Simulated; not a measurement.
# Ru_Si in SiO2 (P3_121), charge 0

One charge state (0) of a substitutional impurity in SiO2 (P3_121), run in a cell of 72 host atoms with 1 Si taken out and 1 Ru put in.

Main program and level: unnamed code; plane-wave PAW DFT, r2SCAN; relaxation and single points of a defect supercell.

### Step 1. Starting point

The cell holds 72 atoms: 23 Si, 48 O and 1 Ru. Its edges and angles: a = 9.842 Å, b = 9.842 Å, c = 10.833 Å, α = 90.0°, β = 90.0°, γ = 120.0°. It derives from SiO2 (space group P3_121). Nearest the centre at fractional (0.266, 0.266, 0.500): Ru10 at 0.00 Å, O9 at 1.61 Å, O14 at 1.61 Å, O16 at 1.62 Å, O4 at 1.62 Å, Si30 at 3.06 Å, Si38 at 3.06 Å, Si12 at 3.06 Å.

Known beforehand: the electronic dielectric constant, (2.49, 2.49, 2.52), and the static one, (4.64, 4.64, 4.86), computed on the host (DFPT, PBEsol, on the r2SCAN cell), and a cell off the functional's own equilibrium shifts the ionic part.

The cell's shortest repeat is 9.8 Å.

### Step 2. Relaxing the atoms, r2SCAN

Each atom starts 0.05 Å or so off its site in a random direction: a symmetric start keeps its symmetry, and would miss off-centre moves and Jahn–Teller distortions. Forces are taken at one point at (¼, ¼, ¼).

Contents of q0.relax/input.yaml:

```yaml
crystal:
  lattice:
    - [9.84220413, 0.0, 0.0]
    - [-4.92110207, 8.52359881, 0.0]
    - [0.0, 0.0, 10.83306953]
  atoms:
    - { symbol: Si, position: [0.26551436, 0.26551436, 0.0] }
    - { symbol: Si, position: [0.0, 0.23448564, 0.33333333] }
    - { symbol: Si, position: [0.23448564, 0.0, 0.16666667] }
    - { symbol: O, position: [0.13451903, 0.2066065, 0.39229212] }
    - { symbol: O, position: [0.2933935, 0.42791253, 0.05895878] }
    - { symbol: O, position: [0.07208747, 0.36548097, 0.22562545] }
    - { symbol: O, position: [0.2066065, 0.13451903, 0.10770788] }
    - { symbol: O, position: [0.36548097, 0.07208747, 0.27437455] }
    - { symbol: O, position: [0.42791253, 0.2933935, 0.44104122] }
    - { symbol: Ru, position: [0.26551436, 0.26551436, 0.5] }
    - { symbol: Si, position: [0.0, 0.23448564, 0.83333333] }
    - { symbol: Si, position: [0.23448564, 0.0, 0.66666667] }
    - { symbol: O, position: [0.13451903, 0.2066065, 0.89229212] }
    - { symbol: O, position: [0.2933935, 0.42791253, 0.55895878] }
    - { symbol: O, position: [0.07208747, 0.36548097, 0.72562545] }
    - { symbol: O, position: [0.2066065, 0.13451903, 0.60770788] }
    - { symbol: O, position: [0.36548097, 0.07208747, 0.77437455] }
    - { symbol: O, position: [0.42791253, 0.2933935, 0.94104122] }
    - { symbol: Si, position: [0.26551436, 0.76551436, 0.0] }
    - { symbol: Si, position: [0.0, 0.73448564, 0.33333333] }
    - { symbol: Si, position: [0.23448564, 0.5, 0.16666667] }
    - { symbol: O, position: [0.13451903, 0.7066065, 0.39229212] }
    - { symbol: O, position: [0.2933935, 0.92791253, 0.05895878] }
    - { symbol: O, position: [0.07208747, 0.86548097, 0.22562545] }
    - { symbol: O, position: [0.2066065, 0.63451903, 0.10770788] }
    - { symbol: O, position: [0.36548097, 0.57208747, 0.27437455] }
    - { symbol: O, position: [0.42791253, 0.7933935, 0.44104122] }
    - { symbol: Si, position: [0.26551436, 0.76551436, 0.5] }
    - { symbol: Si, position: [0.0, 0.73448564, 0.83333333] }
    - { symbol: Si, position: [0.23448564, 0.5, 0.66666667] }
    - { symbol: O, position: [0.13451903, 0.7066065, 0.89229212] }
    - { symbol: O, position: [0.2933935, 0.92791253, 0.55895878] }
    - { symbol: O, position: [0.07208747, 0.86548097, 0.72562545] }
    - { symbol: O, position: [0.2066065, 0.63451903, 0.60770788] }
    - { symbol: O, position: [0.36548097, 0.57208747, 0.77437455] }
    - { symbol: O, position: [0.42791253, 0.7933935, 0.94104122] }
    - { symbol: Si, position: [0.76551436, 0.26551436, 0.0] }
    - { symbol: Si, position: [0.5, 0.23448564, 0.33333333] }
    - { symbol: Si, position: [0.73448564, 0.0, 0.16666667] }
    - { symbol: O, position: [0.63451903, 0.2066065, 0.39229212] }
    - { symbol: O, position: [0.7933935, 0.42791253, 0.05895878] }
    - { symbol: O, position: [0.57208747, 0.36548097, 0.22562545] }
    - { symbol: O, position: [0.7066065, 0.13451903, 0.10770788] }
    - { symbol: O, position: [0.86548097, 0.07208747, 0.27437455] }
    - { symbol: O, position: [0.92791253, 0.2933935, 0.44104122] }
    - { symbol: Si, position: [0.76551436, 0.26551436, 0.5] }
    - { symbol: Si, position: [0.5, 0.23448564, 0.83333333] }
    - { symbol: Si, position: [0.73448564, 0.0, 0.66666667] }
    - { symbol: O, position: [0.63451903, 0.2066065, 0.89229212] }
    - { symbol: O, position: [0.7933935, 0.42791253, 0.55895878] }
    - { symbol: O, position: [0.57208747, 0.36548097, 0.72562545] }
    - { symbol: O, position: [0.7066065, 0.13451903, 0.60770788] }
    - { symbol: O, position: [0.86548097, 0.07208747, 0.77437455] }
    - { symbol: O, position: [0.92791253, 0.2933935, 0.94104122] }
    - { symbol: Si, position: [0.76551436, 0.76551436, 0.0] }
    - { symbol: Si, position: [0.5, 0.73448564, 0.33333333] }
    - { symbol: Si, position: [0.73448564, 0.5, 0.16666667] }
    - { symbol: O, position: [0.63451903, 0.7066065, 0.39229212] }
    - { symbol: O, position: [0.7933935, 0.92791253, 0.05895878] }
    - { symbol: O, position: [0.57208747, 0.86548097, 0.22562545] }
    - { symbol: O, position: [0.7066065, 0.63451903, 0.10770788] }
    - { symbol: O, position: [0.86548097, 0.57208747, 0.27437455] }
    - { symbol: O, position: [0.92791253, 0.7933935, 0.44104122] }
    - { symbol: Si, position: [0.76551436, 0.76551436, 0.5] }
    - { symbol: Si, position: [0.5, 0.73448564, 0.83333333] }
    - { symbol: Si, position: [0.73448564, 0.5, 0.66666667] }
    - { symbol: O, position: [0.63451903, 0.7066065, 0.89229212] }
    - { symbol: O, position: [0.7933935, 0.92791253, 0.55895878] }
    - { symbol: O, position: [0.57208747, 0.86548097, 0.72562545] }
    - { symbol: O, position: [0.7066065, 0.63451903, 0.60770788] }
    - { symbol: O, position: [0.86548097, 0.57208747, 0.77437455] }
    - { symbol: O, position: [0.92791253, 0.7933935, 0.94104122] }
  host:
    repeats: [2, 2, 2]
    atoms:
      - { symbol: Si, position: [0.53102872, 0.53102872, 0.0] }
      - { symbol: Si, position: [0.0, 0.46897128, 0.66666667] }
      # ... 7 more atoms of the perfect host
basis:
  ecutwfc: 500
  xc_grid: 2
hamiltonian:
  xc: r2scan
  pseudopotentials: { kind: paw, paw: { folder: soft_1 } }
kpoints:
  mp_grid: { grid: [1, 1, 1], shift: [0.25, 0.25, 0.25] }
scf:
  occupations: { method: fixed }
  max_iter: 80
output:
  forces: true
  charged_corrections:
    epsilon: [2.49, 2.49, 2.52]
    static_epsilon: [4.64, 4.64, 4.86]
    defect_position: [0.265514, 0.265514, 0.5]
relax:
  f_tol: 0.02
  max_steps: 80
  random_displacement: { amplitude: 0.05, seed: 6156 }
checkpoint:
  write: "../q0.relax.run"
  compress: false
  write_wavefunctions: true
  write_every: 100000
```

Started as:

```console
$ dft run input.yaml --threads 4 --pin off --max-ram 15073MiB --backend cpu --events-out ev --progress --plain --runs-dir out
```

Numbers of over 12 decimals in the logs are rounded to 6 here.

What it wrote:

```text
[... repeated set-up lines and file paths are left out, and long positions are rounded to six places ...]
Engine: dft, aarch64-unknown-linux-gnu
Pseudopotentials: kind: paw
Pseudopotential: Si, paw, valence charge 4, recommended cutoff 500 eV (meta_gga), soft_1/Si.paw
Pseudopotential: O, paw, valence charge 6, recommended cutoff 500 eV (meta_gga), soft_1/O.paw
Pseudopotential: Ru, paw, valence charge 16, recommended cutoff 500 eV (meta_gga), soft_1/Ru.paw
Functional definition: r2SCAN
  parameter k0 = 0.174
  parameter k1 = 0.065
  parameter a1 = 4.9479
  exchange = r2scan_x(k0 = k0, k1 = k1, a1 = a1)
  correlation = r2scan_c
Crystal: 72 atoms, lattice volume = 908.797 Å³
Basis set: ecut = 500 eV, 23025 PW (Γ), exchange–correlation on 144×144×160 points (8 copies of the dense FFT grid, shifted against one another)
Bands: 270, of which v1, the nominal top of the filled ones, is band 198 counted from 1 (197 counted from 0)
Symmetry: 1 space group operations
k-points: 1
Non-local potential: Si, projectors of the file, l = 0: 2, l = 1: 2, l = 2: 1
Non-local potential: O, projectors of the file, l = 0: 2, l = 1: 2, l = 2: 1
Non-local potential: Ru, projectors of the file, l = 0: 3, l = 1: 2, l = 2: 2, l = 3: 1
PAW form: soft (Blöchl's): semilocal exchange-correlation on the pseudo side does not see the compensation charge
PAW frozen core: Si, regenerated for the run's functional (the file was generated under x = pbe(κ = 0.804, μ = 0.219515), c = pbe(β = 0.066725))
PAW frozen core: O, regenerated for the run's functional (the file was generated under x = pbe(κ = 0.804, μ = 0.219515), c = pbe(β = 0.066725))
PAW frozen core: Ru, regenerated for the run's functional (the file was generated under x = pbe(κ = 0.804, μ = 0.219515), c = pbe(β = 0.066725))
PAW one-centre angular grid: Si, 302 points (default); XC on 160 Gauss nodes
PAW one-centre angular grid: O, 302 points (default); XC on 160 Gauss nodes
PAW one-centre angular grid: Ru, 590 points (default); XC on 160 Gauss nodes
Initial density: superposition of atomic densities (chi_scale 0.1, normalization cell, long waves kept (reshape's long-wave potential 0.27 eV rms))
Initial wavefunctions: pseudopotential atomic-orbital guess
Functional: x = r2scan, c = r2scan; τ floored in thin density (d = 2e-4 eV/Å³)
SCF iter   1: F=—  HF=-47986.051892 eV  |F-HF|=—  |Δ(HF+E_count)|=         —  Δρ=1.32e-1  dr2=1.42e2  dr2_τ=1.70e1  ethr=3.10e-3  ⟨swp⟩=5.0  Hψ=878  notcnv=0  defer=69
preconditioner: auto → Resta (q_TF=auto, 2.376 Å⁻¹)  ε∞=2.6  [insulator: Δε(μ)=2.122 eV  Ē_g=18.989 eV  n_scr=212 (ndim 8)  ℏωp=24.3 eV  f_vac=0.006  ε∞_Penn≈2.6]
SCF iter   2: F=—  HF=-47953.262917 eV  |F-HF|=—  |Δ(HF+E_count)|=    3.28e1  Δρ=4.49e-2  dr2=9.29e0  dr2_τ=2.87e0  ethr=3.10e-3  ⟨swp⟩=4.0  Hψ=627  notcnv=0  defer=70
SCF iter   3: F=—  HF=-47956.282764 eV  |F-HF|=—  |Δ(HF+E_count)|=    3.02e0  Δρ=2.19e-2  dr2=2.39e0  dr2_τ=1.76e-1  ethr=2.34e-3  ⟨swp⟩=3.0  Hψ=211  notcnv=0  defer=69
SCF iter   4: F=—  HF=-47956.804973 eV  |F-HF|=—  |Δ(HF+E_count)|=   5.22e-1  Δρ=5.57e-3  dr2=2.95e-1  dr2_τ=6.28e-2  ethr=6.04e-4  ⟨swp⟩=3.0  Hψ=480  notcnv=0  defer=70
SCF iter   5: F=—  HF=-47956.751459 eV  |F-HF|=—  |Δ(HF+E_count)|=   5.35e-2  Δρ=1.40e-3  dr2=1.25e-2  dr2_τ=2.05e-3  ethr=7.45e-5  ⟨swp⟩=4.0  Hψ=407  notcnv=0  defer=70
SCF iter   6: F=—  HF=-47956.758569 eV  |F-HF|=—  |Δ(HF+E_count)|=   7.11e-3  Δρ=5.61e-4  dr2=2.13e-3  dr2_τ=2.97e-4  ethr=3.17e-6  ⟨swp⟩=2.0  Hψ=432  notcnv=0  defer=70
SCF iter   7: F=—  HF=-47956.760167 eV  |F-HF|=—  |Δ(HF+E_count)|=   1.60e-3  Δρ=1.39e-4  dr2=1.41e-4  dr2_τ=1.85e-5  ethr=5.38e-7  ⟨swp⟩=2.0  Hψ=356  notcnv=0  defer=70
SCF iter   8: F=—  HF=-47956.760242 eV  |F-HF|=—  |Δ(HF+E_count)|=   7.53e-5  Δρ=6.11e-5  dr2=2.58e-5  dr2_τ=3.51e-6  ethr=3.55e-8  ⟨swp⟩=2.0  Hψ=395  notcnv=0  defer=70
SCF iter   9: F=-47956.760248 eV  HF=-47956.760247 eV  |F-HF|=5.12e-7  |Δ(HF+E_count)|=   4.92e-6  Δρ=1.85e-5  dr2=2.37e-6  dr2_τ=3.09e-7  ethr=2.53e-9  ⟨swp⟩=5.0  Hψ=944  notcnv=0
SCF 1 converged in 9 iterations: F = -47956.760248 eV  dr2 = 2.37e-6
  greatest PAW one-centre occupation: 1.000 electrons in one spin orbital (limit 2), on the Ru atom at site 9 (counted from 0), in its partial waves of l = 1
relax step   1: F+E_penalty+E_count = -47956.76024754 eV  Δ(F+E_penalty+E_count) = +0.000e0 eV  max|allowed force component| = 1.522e1 eV/Å  Δτ_max = 0.0000 Å  (9 SCF iters, dr2 threshold 1.00e-5 eV, accepted)
[... the SCF cycles and remarks between the steps are left out from here to the last step ...]
relax step   2: F+E_penalty+E_count = -47962.98543287 eV  Δ(F+E_penalty+E_count) = -6.225e0 eV  max|allowed force component| = 3.950e0 eV/Å  Δτ_max = 0.1806 Å  (7 SCF iters, dr2 threshold 1.00e-4 eV, accepted)
relax step   3: F+E_penalty+E_count = -47964.76939221 eV  Δ(F+E_penalty+E_count) = -1.784e0 eV  max|allowed force component| = 1.400e0 eV/Å  Δτ_max = 0.2000 Å  (7 SCF iters, dr2 threshold 1.00e-4 eV, accepted)
relax step   4: F+E_penalty+E_count = -47965.04274542 eV  Δ(F+E_penalty+E_count) = -2.734e-1 eV  max|allowed force component| = 7.922e-1 eV/Å  Δτ_max = 0.2000 Å  (7 SCF iters, dr2 threshold 1.00e-4 eV, accepted)
relax step   5: F+E_penalty+E_count = -47964.98828367 eV  Δ(F+E_penalty+E_count) = +5.446e-2 eV  max|allowed force component| = 4.622e-1 eV/Å  Δτ_max = 0.2000 Å  (7 SCF iters, dr2 threshold 7.89e-5 eV, rejected (line search))
relax step   6: F+E_penalty+E_count = -47965.06039255 eV  Δ(F+E_penalty+E_count) = -1.765e-2 eV  max|allowed force component| = 9.590e-1 eV/Å  Δτ_max = 0.1000 Å  (10 SCF iters, accepted)
relax step   7: F+E_penalty+E_count = -47965.07552324 eV  Δ(F+E_penalty+E_count) = -1.513e-2 eV  max|allowed force component| = 5.981e-1 eV/Å  Δτ_max = 0.0980 Å  (7 SCF iters, dr2 threshold 1.00e-4 eV, accepted)
relax step   8: F+E_penalty+E_count = -47965.10484755 eV  Δ(F+E_penalty+E_count) = -2.932e-2 eV  max|allowed force component| = 7.472e-2 eV/Å  Δτ_max = 0.0645 Å  (7 SCF iters, dr2 threshold 1.00e-4 eV, accepted)
relax step   9: F+E_penalty+E_count = -47965.10491974 eV  Δ(F+E_penalty+E_count) = -7.219e-5 eV  max|allowed force component| = 5.006e-2 eV/Å  Δτ_max = 0.0272 Å  (9 SCF iters, accepted)
SCF iter   1: F=—  HF=-47965.081897 eV  |F-HF|=—  |Δ(HF+E_count)|=         —  Δρ=2.33e-3  dr2=1.16e-2  dr2_τ=7.84e-2  ethr=2.30e-5  ⟨swp⟩=6.0  Hψ=542  notcnv=0  defer=70
SCF iter   2: F=—  HF=-47965.103406 eV  |F-HF|=—  |Δ(HF+E_count)|=   2.15e-2  Δρ=1.26e-3  dr2=3.55e-3  dr2_τ=4.08e-4  ethr=2.93e-6  ⟨swp⟩=3.0  Hψ=479  notcnv=0  defer=70
SCF iter   3: F=—  HF=-47965.105024 eV  |F-HF|=—  |Δ(HF+E_count)|=   1.62e-3  Δρ=4.38e-4  dr2=1.29e-3  dr2_τ=1.82e-4  ethr=8.97e-7  ⟨swp⟩=2.0  Hψ=402  notcnv=0  defer=70
SCF iter   4: F=—  HF=-47965.104803 eV  |F-HF|=—  |Δ(HF+E_count)|=   2.21e-4  Δρ=1.03e-4  dr2=4.38e-5  dr2_τ=8.53e-6  ethr=3.27e-7  ⟨swp⟩=2.0  Hψ=352  notcnv=0  defer=69
SCF iter   5: F=—  HF=-47965.105607 eV  |F-HF|=—  |Δ(HF+E_count)|=   8.04e-4  Δρ=4.07e-5  dr2=7.05e-6  dr2_τ=6.94e-7  ethr=1.11e-8  ⟨swp⟩=2.0  Hψ=400  notcnv=0  defer=68
SCF iter   6: F=—  HF=-47965.105612 eV  |F-HF|=—  |Δ(HF+E_count)|=   5.37e-6  Δρ=2.80e-5  dr2=7.32e-6  dr2_τ=8.12e-7  ethr=1.78e-9  ⟨swp⟩=2.0  Hψ=400  notcnv=0  defer=68
SCF iter   7: F=—  HF=-47965.105611 eV  |F-HF|=—  |Δ(HF+E_count)|=   1.12e-6  Δρ=5.80e-6  dr2=1.71e-7  dr2_τ=2.34e-8  ethr=1.78e-9  ⟨swp⟩=2.0  Hψ=399  notcnv=0  defer=68
SCF iter   8: F=—  HF=-47965.105611 eV  |F-HF|=—  |Δ(HF+E_count)|=   9.61e-8  Δρ=3.44e-6  dr2=1.03e-7  dr2_τ=1.12e-8  ethr=2.53e-11  ⟨swp⟩=5.0  Hψ=919  notcnv=0
SCF iter   9: F=-47965.105611 eV  HF=-47965.105611 eV  |F-HF|=1.62e-9  |Δ(HF+E_count)|=  6.55e-10  Δρ=8.95e-7  dr2=7.17e-9  dr2_τ=1.07e-9  ethr=2.53e-11  ⟨swp⟩=5.0  Hψ=819  notcnv=0
SCF 10 converged in 9 iterations: F = -47965.105611 eV  dr2 = 7.17e-9
relax step  10: F+E_penalty+E_count = -47965.10561136 eV  Δ(F+E_penalty+E_count) = -6.916e-4 eV  max|allowed force component| = 1.457e-2 eV/Å  Δτ_max = 0.0191 Å  (9 SCF iters, accepted)
NSCF: frozen V_eff on 1 k-points
the band table was solved once a step of the walk had ended and its energy, with any forces and stress, was formed, with the checks that follow a solve (1454 applications of the Hamiltonian). They found nothing against the state; [...]
iter 1 solved again at ethr=1.82e-12 eV; its pass at ethr=3.10e-3 eV (dr2=7.19e-9 eV) is discarded
SCF iter   1: F=—  HF=-47965.105611 eV  |F-HF|=—  |Δ(HF+E_count)|=         —  Δρ=8.95e-7  dr2=7.17e-9  dr2_τ=1.07e-9  ethr=1.82e-12  ⟨swp⟩=2.0  Hψ=915  notcnv=0
SCF iter   2: F=-47965.105611 eV  HF=-47965.105611 eV  |F-HF|=1.75e-10  |Δ(HF+E_count)|=  7.42e-10  Δρ=4.40e-7  dr2=2.09e-9  dr2_τ=2.90e-10  ethr=1.81e-12  ⟨swp⟩=3.0  Hψ=668  notcnv=0
SCF 11 converged in 2 iterations: F = -47965.105611 eV  dr2 = 2.09e-9
NSCF: frozen V_eff on 1 k-points
the band table was solved once a step of the walk had ended and its energy, with any forces and stress, was formed, with the checks that follow a solve (942 applications of the Hamiltonian). They found nothing against the state; [...]
SCF converged after 2 iterations
Free energy (F): -47965.105611 eV
Harris-Foulkes:  -47965.105611 eV  (|F-HF|=1.75e-10)
Internal energy: -47965.105611 eV  (E = F + TS)
E sigma→0 (E₀):  -47965.105611 eV
Fermi energy:    4.612820 eV
--- Per-component energies (eV) ---
  E_band       = -2216.246240
  E_kinetic    = 9803.898440
  E_local      = -26103.816671  (includes V_loc(G=0)·N_el)
  E_nonlocal   = 3385.082498
  E_hartree    = 9628.331745
  E_xc         = -4827.562278
  E_vxc        = -6402.881013  (∫ρ·V_xc dr)
  E_paw        = -23402.533428  (= ΣΔE_a)
  E_vpaw       = -2558.107334  (= ΣTr[D̂ρ^β])
  E_aug_tail   = 0.014078  (compensation charges beyond the density's cutoff)
  E_vtau       = 402.900845  (kinetic-family band-sum trace: ∫τ·v_τ [+ j·A + Jᵃ·Aᵃ] dr)
  E_ewald      = -16444.917909
  E_core_change = -3.602088  (= ΣΔE_core)
  E_smearing   = -0.000000  (= −TS)
  E_closure    = -0.000000  (closes the sum)
  Σ components = -47965.105611   (vs F -47965.105611, Δ=0.00e0)
--- Forces (eV/Å), atoms counted from 1 ---
  atom   1  Si    -0.00265838    -0.00064138    -0.00248306
  atom   2  Si     0.01006145     0.00198973     0.00639292
  [... 1 atom left out ...]
  atom   4  O     -0.00195612     0.00171102     0.01457091
  [... 4 atoms left out ...]
  atom   9  O     -0.00357955     0.00167779    -0.00092460
  atom  10  Ru    -0.00225462     0.00057832    -0.01239140
  [... 1 atom left out ...]
  atom  12  Si     0.00254370    -0.00230735     0.00237589
  [... 1 atom left out ...]
  atom  14  O     -0.00511094    -0.00412483     0.00591190
  [... 1 atom left out ...]
  atom  16  O     -0.01179833     0.00567443    -0.00221902
  [... 13 atoms left out ...]
  atom  30  Si     0.00109397    -0.01090228    -0.00025042
  [... 1 atom left out ...]
  atom  32  O     -0.00073663    -0.00125273    -0.00142716
  [... 5 atoms left out ...]
  atom  38  Si    -0.00061038    -0.00216818    -0.00163954
  [... 34 atoms left out ...]
  max |Σ_I F_I| component: 2.72e-3 eV/Å
--- Band table (eV) ---
  k-point 0: bands = ["-71.0975", "-40.6642", "-40.5202", "-39.8859", [... 262 left out ...] "15.0211", "15.0760", "15.1307", "15.1963"]
--- Relaxed structure (10 steps of the walk, 9 accepted, 0 SCFs on fresh bases) ---
  F+E_penalty+E_count = -47965.10561136 eV   max|allowed force component| = 1.457e-2 eV/Å
  atoms:
    - { symbol: Si, position: [0.267104, 0.268932, 3.3616159005873374e-5] }
    - { symbol: Si, position: [-0.004640, 0.233308, 0.322819] }
    [... 1 atom left out ...]
    - { symbol: O, position: [0.141312, 0.206385, 0.359432] }
    [... 4 atoms left out ...]
    - { symbol: O, position: [0.451375, 0.308210, 0.447721] }
    - { symbol: Ru, position: [0.250287, 0.264905, 0.507514] }
    [... 1 atom left out ...]
    - { symbol: Si, position: [0.230137, -0.010414, 0.672969] }
    [... 1 atom left out ...]
    - { symbol: O, position: [0.336032, 0.467723, 0.570301] }
    [... 1 atom left out ...]
    - { symbol: O, position: [0.177885, 0.115368, 0.628948] }
    [... 13 atoms left out ...]
    - { symbol: Si, position: [0.240701, 0.513070, 0.670890] }
    [... 1 atom left out ...]
    - { symbol: O, position: [0.294326, 0.933987, 0.557451] }
    [... 5 atoms left out ...]
    - { symbol: Si, position: [0.503160, 0.236047, 0.335649] }
    [... 34 atoms left out ...]
```

Run time: 3.6 min. Hardware: 4 threads of Arm Neoverse V1, shared host; peak memory 2.2 GiB.

The steps of the relaxation:

```tsv
step	energy less that of the first step (eV)	largest force component (eV/Å)
1	0.0000	15.2233
2	-6.2252	3.9500
3	-8.0091	1.4002
4	-8.2825	0.7922
5	-8.2280	0.4622
6	-8.3001	0.9590
7	-8.3153	0.5981
8	-8.3446	0.0747
9	-8.3447	0.0501
10	-8.3454	0.0146
```

Relaxation step 5 was tried and not accepted.

The atoms that moved most (Å, from the sites as typed, ahead of the random displacement, the mean shift of all atoms taken out):

```tsv
atom	dx	dy	dz	length
O14	0.221	0.343	0.122	0.426
O4	0.065	0.002	-0.357	0.363
O16	-0.191	-0.160	0.229	0.339
O35	-0.161	0.079	0.161	0.241
O9	0.155	0.130	0.071	0.214
O33	0.082	-0.163	0.004	0.182
Ru10	-0.150	-0.002	0.081	0.170
O36	0.002	0.131	0.063	0.146
```

The largest force component ends at 0.0146 eV/Å, within the tolerance of 0.02 eV/Å. The energy fell by 8.35 eV, counted from the randomly displaced start.

Neighbours of Ru10 at the end:

```tsv
atom	distance (Å)
O16	1.832
O4	1.854
O14	1.864
O9	1.917
Si30	3.056
Si2	3.101
Si12	3.171
O15	3.231
Si38	3.232
```

(Continued in part 2 of 2.)

[Logs are printed without paths, hosts, clocks, repeated set-up lines and the standing remarks that a program may print on its own settings, such as how far it seeks lower states.]

[Hosts, paths, dates, database ids (printed as entryN), source tags and the programs' standing remarks are cut or masked in the printed files.]

[A defect's name tells the site on which it was built; relaxed atoms can leave that site.]

[For some hosts the program warned that the k-mesh of the response run may be too coarse for force constants and the static dielectric constant; such warnings are not shown here.]
